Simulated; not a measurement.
# A ladder of settings on C2/c (COD entry) CaAlF5, displaced supercell (56 atoms), part 2 of 2

Aim: see how far forces, energy, pressure and gap of C2/c (COD entry) CaAlF5, displaced supercell (56 atoms) move when the settings change, and what each change costs. A setting counts as converged where the r.m.s. difference of forces stays under 1 % of the r.m.s. force.

Kohn-Sham DFT, PBE, PAW (set soft_2), plane waves.

So far. Step 4 (Functional LDA): Forces differ from the reference by 112 meV/Å r.m.s., 19 % of their size; the pressure by -8.0 GPa and the gap by -0.34 eV. Step 5 (Support functions medium): Forces differ from the reference by 0.92 meV/Å r.m.s., 0.16 % of their size, well within a tolerance of 1 %; the energy by -5.8 meV/atom. It took 5.9 min and 13 cycles; the reference's time can't be set against it, since the two runs asked for unlike analyses.

## 6. Functional HSE06

HSE06 mixes in a quarter of exact exchange at short range, which counters self-interaction, at a higher cost.

This step: Kohn-Sham DFT, HSE06, PAW (set soft_2), plane waves.

Contents of input.yaml:

```yaml
crystal:
  lattice:
    - [8.712, 0.0, 0.0]
    - [0.0, 12.634, 0.0]
    - [-3.11047, 0.0, 6.65829]
  atoms:
    [... the 56 atom lines of step 2 ...]
kpoints:
  mp_grid: { grid: [1, 1, 2] }
hamiltonian:
  xc: hse06
scf:
  occupations: { method: fixed }
output:
  forces: true
  stress: true
  populations: true
  dos:
    method: { smearing: { sigma: 0.1 } }
    de: 0.1
    projected: { site_lists: { Al: [Al], Ca: [Ca], F: [F] } }
  eigenvalues: true
```

Command:

```console
dft run input.yaml --threads 4 --pin off --max-ram 8192MiB --backend cpu --events-out ev --progress --plain --runs-dir out
```

Numbers of over 12 decimals in the logs are rounded to 6 here.

The program printed:

```text
Warning: output.stress: scf.convergence.dr2_threshold = 1e-7 eV (the SCF's general default) is looser than the 1.6e-9 eV advised for a printed stress (1e-10 eV for each atom of the cell: 56, of which 16 are counted). What an SCF threshold leaves in a stress goes as its square root, and in the free energy as the threshold itself, and one threshold admits the most on a small cell: [...]
Warning: output.stress: scf.exx.energy_threshold = 1e-6 eV is looser than the 1.6e-7 eV advised for a stress under a hybrid functional (1e-8 eV for each atom of the cell: 56, of which 16 are counted). Every SCF of the exchange loop can meet its threshold on dr2 while the loop round them stops early: [...]
exact exchange: scf.exx.singularity resolves to wigner_seitz, which cuts the screened interaction at the faces of the exchange supercell's Wigner-Seitz cell, so that each pair interacts once, at the shortest of its separations (the periodic images that this leaves out come, [...]
[...]
davidson cushion auto → on  (no smearing: the cushion is to keep the highest requested band from converging to the state above it; pin scf.eigensolver.cushion to override)
Crystal: 56 atoms, lattice volume = 732.861 Å³
Basis set: ecut = 420 eV, 14359 PW (Γ), exchange–correlation on 120×180×100 points (8 copies of the dense FFT grid, shifted against one another)
Bands: 248, of which v1, the nominal top of the filled ones, is band 192 counted from 1 (191 counted from 0)
Symmetry: 1 space group operations
[...]
k-points: 2
[...]
SCF iter   1: F=—  HF=-51264.913512 eV  |F-HF|=—  |Δ(HF+E_count)|=         —  Δρ=9.73e-4  dr2=3.98e-3  ethr=1.77e-3  ⟨swp⟩=10.0  Hψ=2828  notcnv=0
[...]
SCF iter   3: F=-51264.928797 eV  HF=-51264.928066 eV  |F-HF|=7.31e-4  |Δ(HF+E_count)|=   5.38e-4  Δρ=2.77e-4  dr2=1.57e-4  ethr=3.95e-7  ⟨swp⟩=3.0  Hψ=1313  notcnv=0
SCF 1 stopped early in 3 iterations: F = -51264.928797 eV  dr2 = 1.57e-4
[...]
Exchange kernel: α = 0.2500, screened, ω = 0.2079 Å⁻¹, Wigner–Seitz truncation, v(0) = 938.1373 eV·Å³, q-mesh 1×1×2, nearest image of the exchange supercell L = 8.71 Å, pair-density grid 40×60×32, without the augmentation charges, whose exchange is taken in its separable form by FFT convolution over the k-point mesh (sized by the pseudopotential files, [...]
Frozen-core exchange: fock
SCF iter   1: F=—  HF=-51270.856425 eV  |F-HF|=—  |Δ(HF+E_count)|=         —  Δρ=8.20e-3  dr2=5.41e-1  ethr=4.09e-7  ⟨swp⟩=10.5  Hψ=2895  notcnv=0
[...]
iter 5 solved again at ethr=2.02e-9 eV; its pass at ethr=4.09e-7 eV (dr2=7.77e-6 eV) is discarded
SCF iter   5: F=—  HF=-51270.760373 eV  |F-HF|=—  |Δ(HF+E_count)|=   5.96e-4  Δρ=4.23e-5  dr2=2.11e-4  ethr=2.02e-9  ⟨swp⟩=4.5  Hψ=3025  notcnv=0
eigensolver tolerance schedule: the retry pair's looser diagonalisation over-reported the residual by 0.19 of it (diagonalisation noise at 0.19 of the residual, at the tolerance the schedule requests for it); recorded, not acted on — ethr = c·dr2/N_el stays at c = 1.0e-1
SCF iter   6: F=—  HF=-51270.762585 eV  |F-HF|=—  |Δ(HF+E_count)|=   2.21e-3  Δρ=3.44e-4  dr2=5.36e-4  ethr=1.70e-9  ⟨swp⟩=8.0  Hψ=2396  notcnv=0  defer=8
SCF iter   7: F=-51270.762400 eV  HF=-51270.762396 eV  |F-HF|=3.75e-6  |Δ(HF+E_count)|=   1.89e-4  Δρ=3.32e-5  dr2=7.75e-6  ethr=1.70e-9  ⟨swp⟩=5.0  Hψ=2000  notcnv=0
SCF 2 stopped early in 7 iterations: F = -51270.762400 eV  dr2 = 7.75e-6
  Residual-converged pass: ⟨swp⟩=3.0  Hψ=1222  notcnv=0  max |occ|·‖R‖ = 4.9e-6 eV (tolerance 6.7e-6 eV)  dr2=7.85e-6  dr2_onsite=3.77e-7  max |Δocc| = 0.0e0
[...]
hybrid outer 1: dexx = +1.172e-1 eV, tail = 1.68e-4 eV
[...]
Frozen-core exchange: fock
SCF iter   1: F=—  HF=-51270.765333 eV  |F-HF|=—  |Δ(HF+E_count)|=         —  Δρ=6.13e-5  dr2=1.55e-5  ethr=2.19e-7  ⟨swp⟩=7.5  Hψ=1347  notcnv=0
[...]
SCF iter   5: F=—  HF=-51270.765332 eV  |F-HF|=—  |Δ(HF+E_count)|=   2.53e-8  Δρ=1.69e-6  dr2=1.23e-8  ethr=1.89e-11  ⟨swp⟩=3.5  Hψ=1172  notcnv=0
SCF iter   6: F=-51270.765332 eV  HF=-51270.765332 eV  |F-HF|=1.56e-9  |Δ(HF+E_count)|=   2.68e-9  Δρ=6.18e-7  dr2=3.52e-9  ethr=5.98e-12 (applied; sched 2.62e-12)  ⟨swp⟩=3.5  Hψ=1385  notcnv=0
SCF 3 converged in 6 iterations: F = -51270.765332 eV  dr2 = 3.52e-9
[...]
hybrid outer 2: dexx = +3.943e-6 eV, tail = 9.68e-8 eV, Δε = 1.17e-3 eV (about 2.83e-5 eV left of the loop's levels), ΔF = 6.19e-3 eV/Å (tail 7.14e-4)
[...]
Frozen-core exchange: fock
SCF iter   1: F=—  HF=-51270.765333 eV  |F-HF|=—  |Δ(HF+E_count)|=         —  Δρ=1.59e-6  dr2=7.51e-9  ethr=1.26e-10  ⟨swp⟩=11.5  Hψ=1372  notcnv=0
[...]
SCF iter   2: F=-51270.765333 eV  HF=-51270.765333 eV  |F-HF|=1.46e-10  |Δ(HF+E_count)|=   1.99e-9  Δρ=3.60e-7  dr2=3.49e-10  ethr=5.01e-12 (applied; sched 1.93e-12)  ⟨swp⟩=3.5  Hψ=1184  notcnv=0
SCF 4 converged in 2 iterations: F = -51270.765333 eV  dr2 = 3.49e-10
[...]
hybrid SCF converged: 3 outer / 15 inner (+3 warm-up), last move |dexx| = 1.96e-9 eV, tail = 9.18e-10 eV
[...]
Free energy (F): -51270.765333 eV
Frozen-core exchange: fock
[...]
Internal energy: -51270.765333 eV  (E = F + TS)
E sigma→0 (E₀):  -51270.765333 eV
Fermi energy:    -0.034852 eV
[...]
Σ components = -51270.765333   (vs F -51270.765333, Δ=-7.28e-12)
--- Forces (eV/Å), atoms counted from 1 ---
  atom   1  Ca    -0.01204052    -0.69181283     0.21155449
  atom   2  Ca     0.03309081     0.05516962    -0.08194872
  atom   3  Ca    -0.44269185    -0.51085327    -0.12139685
  atom   4  Ca     0.12211239    -0.14413702    -0.00888182
[...]
atom  56  F      1.13702351    -0.18161687     0.81544452
  max |Σ_I F_I| component: 8.39e-5 eV/Å
--- Stress (GPa, compression-positive) ---
        1.723810      -0.095985       0.376767
       -0.095985       2.090710      -0.083818
        0.376766      -0.083818       1.193280
  P = ⅓ Tr σ = 1.6693 GPa (16.693 kbar)
--- Band table (eV) ---
[...]
--- Löwdin populations: 56 sites ---
  site symbol       q [e]
     0     Ca      8.1748
     1     Ca      8.1760
     2     Ca      8.1758
[...]
55      F      7.6376
  spilling = 0.005770 (of n_electrons = 384.000000)
```

It took 13 min on 4 threads of AMD EPYC 7571, shared host; peak memory 3.7 GiB; 52 min of CPU time.

The program notes that the exchange threshold is loose for the stress and the SCF threshold is loose for the stress.

Forces differ from the reference by 141 meV/Å r.m.s., 24 % of their size; the pressure by -3.1 GPa and the gap by +2.2 eV. It took 13 min and 18 cycles; the reference's time can't be set against it, since the two runs asked for unlike analyses.

Read from the output:

```
free energy                                      : -51270.7653 eV
free energy per atom                             : -915.5494 eV/atom
SCF cycles                                       : 18
pressure                                         : 1.669 GPa
r.m.s. force component                           : 0.5456 eV/Å
longest force                                    : 2.13 eV/Å
Fermi energy                                     : -0.03485 eV
gap (highest filled to lowest empty level) : 9.246 eV
spilling of the projection                       : 0.00577
```

Length of the force by element and coordination:

```csv
element,coordination,atoms,mean length of the force (eV/Å),spread,least,most
Al,all,8,1.37,0.478,0.510,2.13
Ca,all,8,0.569,0.284,0.104,0.874
F,all,40,0.74,0.446,0.176,1.96
F,2,16,0.800,0.493,0.176,1.96
F,3,24,0.700,0.407,0.236,1.66
```

Löwdin charges by element and coordination (they lack the spilled electrons, 0.040 e an atom on average):

```csv
element,coordination,atoms,mean charge (e),spread,least,most
Al,all,8,1.51,0.0029,1.51,1.52
Ca,all,8,1.82,7.0e-4,1.82,1.83
F,all,40,-0.613,0.0435,-0.643,-0.516
F,2,16,-0.631,0.0052,-0.639,-0.623
F,3,24,-0.600,0.0524,-0.643,-0.516
```

Density of states as counts of states in windows of 1 eV (from the Fermi level), total and the larger projections:

```csv
from (eV),to (eV),total,F p,Ca p
-18,-17,33.3,0.6,31.4
-17,-7,0.0,0.0,0.0
-7,-6,1.8,1.5,0.0
-6,-5,11.3,9.5,0.0
-5,-4,11.6,10.2,0.0
-4,-3,44.8,41.5,0.2
-3,-2,55.8,54.0,0.2
-2,-1,67.6,66.4,0.2
-1,0,45.8,45.3,0.0
0,1,1.3,1.3,0.0
1,5,0.0,0.0,0.0
```

With fixed occupations the program's Fermi level is the highest filled level; weight inside the gap is the broadening of levels at its edges.

Between -26 and -18 eV lie 95 more states.

The stored curve holds about 368 of the 384 electrons; the rest, give or take the few that broadening carries across the Fermi level, lie in deeper levels below its range.

The levels nearest the highest filled one (over half full), pooled over k-points and spins:

```csv
level less the highest filled one (eV),occupation
-0.191,2
-0.127,2
-0.112,2
-0.0486,2
-0.0142,2
0,2
9.25,0
10.5,0
10.5,0
10.7,0
10.7,0
11.1,0
```

## 7. All settings compared

Each row is set against the plane-wave reference (Kohn-Sham DFT, PBE, PAW (set soft_2), plane waves; r.m.s. force component 0.587 eV/Å). Energies are set beside the reference only for runs with its functional, potentials and electron count. The program adds a Pulay correction for the finite basis to its stress, so pressure follows the cutoff otherwise than in a code without one. Times are for 4 threads of AMD EPYC 7571, shared host. The reference's time includes the DOS, ELF and grids, which some other runs skip.

```csv
run,"Δ force, r.m.s. (meV/Å)",share of r.m.s. force (%),Δ energy (meV/atom),Δ pressure (GPa),Δ gap (eV),cycles,time,host memory (GiB)
reference,-,-,-,-,-,8,35 s,1.8
cutoff 300 eV,37,6.3,454,-0.452,-0.0137,9,21 s,1.3
functional LDA,112,19.0,-,-7.96,-0.339,8,31 s,1.8
support functions medium,0.922,0.157,-5.76,0.0042,-3.0e-4,13,5.9 min,2.2
functional HSE06,141,24.0,-,-3.07,2.20,18,13 min,3.7
```

## 8. The reference in detail

The comparisons rest on this run, so its electronic structure is set out here.

Neighbours are counted within 2.33 Å (F-Al), 2.93 Å (F-Ca).

Length of the force by element and coordination:

```csv
element,coordination,atoms,mean length of the force (eV/Å),spread,least,most
Al,all,8,1.39,0.482,0.511,2.16
Ca,all,8,0.559,0.283,0.0964,0.871
F,all,40,0.807,0.535,0.0839,2.34
F,2,16,0.849,0.615,0.192,2.34
F,3,24,0.779,0.472,0.0839,1.97
```

Löwdin charges by element and coordination (they lack the spilled electrons, 0.045 e an atom on average):

```csv
element,coordination,atoms,mean charge (e),spread,least,most
Al,all,8,1.45,0.0024,1.45,1.45
Ca,all,8,1.81,7.0e-4,1.81,1.81
F,all,40,-0.590,0.0437,-0.620,-0.494
F,2,16,-0.609,0.0046,-0.616,-0.601
F,3,24,-0.577,0.0525,-0.620,-0.494
```

Density of states as counts of states in windows of 1 eV (from the Fermi level), total and the larger projections:

```csv
from (eV),to (eV),total,F p,Ca p
-18,-17,42.9,0.7,40.0
-17,-16,4.9,0.1,4.4
-16,-7,0.0,0.0,0.0
-7,-6,0.9,0.8,0.0
-6,-5,11.1,9.2,0.0
-5,-4,11.1,9.6,0.0
-4,-3,43.1,39.6,0.2
-3,-2,59.1,56.9,0.2
-2,-1,66.9,65.5,0.2
-1,0,46.4,45.9,0.0
0,1,1.4,1.4,0.0
1,5,0.0,0.0,0.0
```

With fixed occupations the program's Fermi level is the highest filled level; weight inside the gap is the broadening of levels at its edges.

Between -26 and -18 eV lie 80 more states.

The stored curve holds about 368 of the 384 electrons; the rest, give or take the few that broadening carries across the Fermi level, lie in deeper levels below its range.

The levels nearest the highest filled one (over half full), pooled over k-points and spins:

```csv
level less the highest filled one (eV),occupation
-0.183,2
-0.117,2
-0.102,2
-0.0425,2
-0.0143,2
0,2
7.05,0
8.25,0
8.31,0
8.36,0
8.43,0
8.49,0
```

Electrostatic potential energy in the bc plane at fractional x = 0.002, with atoms of Ca and Al and F within 0.2 Å of it. With pseudopotentials it is smooth inside the atoms' cores, unlike the true potential.

Ten even steps from '0' (-48 eV) to '9' (8 eV), each cell a mean:
```
767511389998448867766511289998546767
668844699889999876667732488889999876
889999987667899987789987887557899987
599999974113799842599999973014799843
289999962001689610289999861002699621
489999972001689721489999862002799731
899999986335799975789999985336899976
678966898778999876678965798788999987
767621499999778866767621389999768866
876511499997224767876621389997224767
866754799995113767767854699996113767
667999998897336876668999988898436876
778999865689889998778999865689999998
425998620258999998324998510158999998
112898400037999996112898400037999997
214898510048999998324898510048999998
668998743478999998768998753478999998
678999887888668987678999887888658986
767876899995115866667888999997213766
876622499994114767876732599996212668
```
Columns run along b (12.6 Å; values clipped at the 3rd and 97th percentile), rows up along c (7.3 Å). Atoms in or near the plane, at fractional coordinates: Ca at (0.27, 0.74), Ca at (0.23, 0.25), Al at (0.00, 0.50), Al at (0.00, 0.00), F at (0.47, 0.75), F at (0.03, 0.25), F at (0.36, 0.47), F at (0.35, 0.03), F at (0.14, 0.52), F at (0.14, 0.98), Ca at (0.77, 0.75), Ca at (0.73, 0.25), Al at (0.50, 0.51), Al at (0.50, 0.00) and more.

ELF in the bc plane at fractional x = 0.002, with atoms of Ca and Al and F within 0.2 Å of it. It is the smooth field of the valence electrons, not physical close to the nuclei.

Ten even steps from '0' (0.01) to '9' (0.85), each cell a mean:
```
006976972048998510006976882027998610
203899950012553113104888961112563113
731377513763100368721488623774100368
961022038999402798961033139999402798
883000069999704986972000169999604986
972000059999603887972000059999503887
840255217997201589840155216996101489
412699831331231135312689831321231135
005987971015887400005987972015887410
006977971048889720005986882048879720
003789850059769830002789851059869830
221256311027989611331146411027989620
885100157513786215885200157622786214
989611799971131038989711799971121028
868822998993000049768822998993000048
879712899982010038889712899982010038
987300489841463016887300489841464116
542123123226997412542112123215998512
002588730059879720001478620048879830
005988971069779820004898971059868820
```
Columns run along b (12.6 Å), rows up along c (7.3 Å). Atoms in or near the plane, at fractional coordinates: Ca at (0.27, 0.74), Ca at (0.23, 0.25), Al at (0.00, 0.50), Al at (0.00, 0.00), F at (0.47, 0.75), F at (0.03, 0.25), F at (0.36, 0.47), F at (0.35, 0.03), F at (0.14, 0.52), F at (0.14, 0.98), Ca at (0.77, 0.75), Ca at (0.73, 0.25), Al at (0.50, 0.51), Al at (0.50, 0.00) and more.

Mean Löwdin charges: Al +1.45, Ca +1.81, F -0.59 e (they miss 0.65 % of the electrons, so they add up to more than the cell's charge).

## 9. Distances and neighbours

These statistics describe the geometry on which the runs were made.

Density 2.94 g/cm³, 13.09 Å³ an atom.

g(r), total and by pair (bins of 0.2 Å):

```csv
r (Å),total,F-F,F-Al,F-Ca,Al-Al,Al-Ca,Ca-Ca
1.60,0.20,0.00,0.97,0.00,0.00,0.00,0.00
1.80,2.29,0.00,11.20,0.00,0.00,0.00,0.00
2.00,0.25,0.00,1.23,0.00,0.00,0.00,0.00
2.20,0.98,0.00,0.00,4.79,0.00,0.00,0.00
2.40,1.54,1.45,0.00,3.92,0.00,0.00,0.00
2.60,2.08,3.73,0.00,0.85,0.00,0.00,0.00
2.80,0.29,0.56,0.00,0.00,0.00,0.00,0.00
3.00,0.32,0.63,0.00,0.00,0.00,0.00,0.00
3.20,0.77,1.50,0.00,0.00,0.00,0.00,0.00
3.40,0.81,1.10,0.00,0.00,0.00,6.20,0.00
3.60,0.71,1.15,0.00,0.00,4.11,0.00,2.04
3.80,1.06,0.57,0.74,1.77,1.29,3.96,3.23
4.00,0.89,0.36,1.51,0.81,0.00,5.53,0.00
4.20,1.68,1.30,2.90,2.04,0.00,0.00,0.00
4.40,1.91,1.10,2.52,4.07,0.00,0.00,0.00
4.60,0.83,0.81,1.96,0.09,0.00,0.00,0.00
4.80,0.66,0.45,1.19,0.91,0.00,0.00,0.00
5.00,0.52,0.58,0.04,0.89,0.00,0.00,1.77
5.20,0.68,1.11,0.30,0.03,0.00,0.16,2.02
5.40,1.85,2.16,0.35,0.94,10.05,4.84,4.06
5.60,0.94,1.05,0.61,1.23,0.00,0.00,1.42
5.80,0.90,1.21,0.19,1.12,0.00,0.00,0.83
6.00,0.82,0.89,1.05,0.73,0.00,0.00,0.00
6.20,0.89,1.05,0.91,0.33,0.93,1.88,0.69
6.40,1.23,1.56,1.16,0.53,0.90,1.09,1.13
6.60,0.90,0.49,2.23,0.86,0.00,0.64,0.00
6.80,1.10,0.18,2.58,2.21,0.00,0.00,1.36
7.00,0.65,0.58,0.65,1.05,0.00,0.00,0.19
```

Bonds by pair of elements; cutoffs follow the first minimum of g(r), held within bounds set by covalent radii, and pairs that aren't listed don't count as bonded:

```csv
pair A-B,cutoff (Å),bonds,mean length (Å),spread (Å),shortest (Å),B about A,A about B
F-Al,2.33,48,1.81,0.065,1.67,1.2,6
F-Ca,2.93,56,2.32,0.11,2.11,1.4,7
```

How many atoms have how many bonded neighbours:

```csv
element,mean,2,3,6,7
Al,6,0,0,8,0
Ca,7,0,0,0,8
F,2.6,16,24,0,0
```

Bond angles (no mean is given where the spread exceeds 20°):

```csv
angle,count,mean (°),spread (°)
F-Ca-F,168,-,-
F-Al-F,120,-,-
Al-F-Ca,64,-,-
Ca-F-Ca,16,106,1.8
Al-F-Al,8,156,2.2
```

Bond length by coordination (bonds to H left out):

```csv
element,coordination,atoms,mean bond length (Å)
F,2,16,1.98
F,3,24,2.13
```

First main peaks of g(r), for some of the pairs, lie near 2.55 Å (F-F), 1.80 Å (F-Al), 2.28 Å (F-Ca), 3.67 Å (Al-Al) and 3.72 Å (Ca-Ca). With the cutoffs above, all Al atoms have 6, all Ca atoms have 7 and 60 % of F atoms have 3 bonded neighbours.

Local excerpt of 10 atoms (numbers count through the whole input) about F50, which bears the longest force; x, y, z are measured from there.

```csv
atom,x,y,z,distance (Å),bonds,Löwdin charge (e),Fx,Fy,Fz (eV/Å)
F50,0.00,0.00,0.00,0.00,2,-0.60,2.18,0.06,0.85
Al36,-1.47,0.13,-0.78,1.67,6,1.45,-1.89,0.57,-0.87
Ca31,2.03,-0.10,0.90,2.22,7,1.81,0.30,0.16,0.07
F44,-1.67,-1.61,-0.54,2.38,3,-0.61,-0.21,-1.10,-0.15
F40,-2.28,0.60,0.85,2.51,3,-0.51,-0.28,-0.37,0.99
F48,-1.35,1.92,-0.91,2.51,3,-0.62,0.45,0.45,-0.62
F38,-0.72,-0.26,-2.46,2.57,3,-0.50,-0.14,0.06,0.27
F42,2.70,1.56,-0.58,3.17,3,-0.61,-0.36,-1.44,0.24
F41,1.46,1.54,2.40,3.21,3,-0.62,0.14,-0.87,-0.15
F45,1.14,-1.21,2.75,3.21,3,-0.62,-0.28,0.31,0.11
```

The column of bonds counts only the pairs F-Al within 2.33 Å, F-Ca within 2.93 Å; other neighbours, such as metal atoms beside each other in a compound, aren't counted, and periodic images can show an atom twice.

## 10. Results

```
free energy per atom                             : -915.4442 eV/atom
density                                          : 2.937 g/cm³
pressure                                         : 4.74 GPa
r.m.s. force component                           : 0.5873 eV/Å
gap (highest filled to lowest empty level) : 7.048 eV
wall time of the 5 DFT runs                      : 21 min
```

**Reading.** No finished run tests a higher cutoff or a denser k-mesh on its own, so convergence there is open. Of the numerical variants, support functions medium (0.16 %) stays within 1 % of the reference; cutoff 300 eV (6.3 %) lies over 1 %. Among the changes of functional, dispersion, potentials or spin set against this reference, functional HSE06 moves the forces most, by 141 meV/Å r.m.s. (24 %). At 56 atoms the run with support functions medium takes roughly 10 times the time of plane waves (whose run also made extra analyses, so the like-for-like ratio is larger), in 13 SCF cycles against 8. In energy the support functions at preset levels lie below plane waves at 420 eV. Their grid holds more waves than that cutoff, so part of the difference is likely the reference's own basis error. The gap changes by +2.20 eV with HSE06.

The highest filled and lowest empty levels differ by 7.05 eV on the run's k-points; the mesh holds the band edges only if they fold onto it, so the gap at this level can be narrower or closed, while semilocal functionals tend to narrow gaps against experiment. With the cutoffs above, all Al atoms have 6, all Ca atoms have 7 and 60 % of F atoms have 3 bonded neighbours.

What to keep in mind: The geometry starts from published positions, was displaced at random and isn't relaxed at this level: its force components are 0.59 eV/Å r.m.s. The pressure of 4.7 GPa belongs to a cell and atoms that aren't relaxed at this level.

[Logs are printed without paths, hosts, clocks, repeated set-up lines and the standing remarks that a program may print on its own settings, such as how far it seeks lower states.]

[Hosts, paths, dates, database ids (printed as entryN), source tags and the programs' standing remarks are cut or masked in the printed files.]
